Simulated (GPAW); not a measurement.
Computed results, one entry a study.

```cif
data_hf8sib15
_symmetry_space_group_name_H-M 'P 1'
_symmetry_Int_Tables_number 1
_cell_length_a 6.2800
_cell_length_b 6.2800
_cell_length_c 6.9600
_cell_angle_alpha 90.000
_cell_angle_beta 90.000
_cell_angle_gamma 120.000
_cell_volume 237.72
loop_
_atom_site_label
_atom_site_type_symbol
_atom_site_fract_x
_atom_site_fract_y
_atom_site_fract_z
_atom_site_occupancy
Hf1 Hf 0.99465 0.99679 0.99471 1
Hf2 Hf 0.99475 0.99685 0.50592 1
Hf3 Hf 0.00072 0.49983 0.99698 1
Hf4 Hf 0.50382 0.99685 0.99462 1
Hf5 Hf 0.00081 0.49987 0.50390 1
Hf6 Hf 0.50371 0.99679 0.50609 1
Hf7 Hf 0.50364 0.50574 0.99446 1
Hf8 Hf 0.50365 0.50578 0.50599 1
Si9 Si 0.33449 0.16663 0.25023 1
B10 B 0.33366 0.16631 0.75011 1
B11 B 0.33447 0.66670 0.25028 1
B12 B 0.83430 0.16624 0.25079 1
B13 B 0.33209 0.66557 0.75029 1
B14 B 0.83467 0.16808 0.75041 1
B15 B 0.83411 0.66655 0.25015 1
B16 B 0.83465 0.66559 0.75013 1
B17 B 0.15672 0.34447 0.25028 1
B18 B 0.16740 0.33255 0.75009 1
B19 B 0.15641 0.81086 0.25069 1
B20 B 0.69012 0.34443 0.25090 1
B21 B 0.16747 0.83392 0.75043 1
B22 B 0.66636 0.33265 0.75041 1
B23 B 0.66751 0.83311 0.25025 1
B24 B 0.66718 0.83309 0.75023 1
_calc_subject 'Core-hole calculation of the Si K edge in Si on a B site in HfB2'
_calc_method 'X-ray absorption from dipole matrix elements to empty bands, plane-wave PAW PBE (and 2 further levels or steps)'
_calc_program 'GPAW 26.7.0'
_calc_settings_of_one_run 'absorber element Si, edge K, core hole XCH, cutoff 400 eV, 4×4×3 k-mesh, smearing width 0.1 eV, collinear spin, charge keyword -1 e, hole distance 6.28 Å, k mesh spectrum 5×5×4, empty bands 153, core width tabulated 0.48 eV, starting moments on Si, summing to 0.5 μB'
_calc_cost '7 runs, 80 min in all on 4 MPI ranks of Arm Neoverse V2, shared host (the runs of this entry)'
_calc_notes 'The holes are only 6.3 Å apart, so the shape is probably not converged with cell size; no larger cell was run here. The mesh is coarse (0.23 Å⁻¹ between points), so small maxima may be mesh ripples.'
_calc_absorber_and_edge 'Si K, atom 9 of the ground-state input (counted from 1)'
_calc_surroundings '3 B at 1.93 Å (trigonal planar; the defect atom itself)'
_calc_highest_intensity_below_16_ev '10.6 eV above the zero, height 1.95'
_calc_photon_energy_of_the_zero_spin_polarised_hole_raw '1836.3 eV (uncertain by a few eV)'
```

[Logs are printed without paths, hosts, clocks, repeated set-up lines and the standing remarks that a program may print on its own settings, such as how far it seeks lower states.]

[Hosts, paths, dates, database ids (printed as entryN), source tags and the programs' standing remarks are cut or masked in the printed files.]

[Lists of maxima count a maximum above −3 eV only where it reaches 4 % of the highest in the window and stands out from its surroundings by 2 % of it (1.5 % where it reaches 55 %); shoulders and weaker maxima are passed over, and of the rest the first, up to two pre-edge ones and the few strongest are named.]
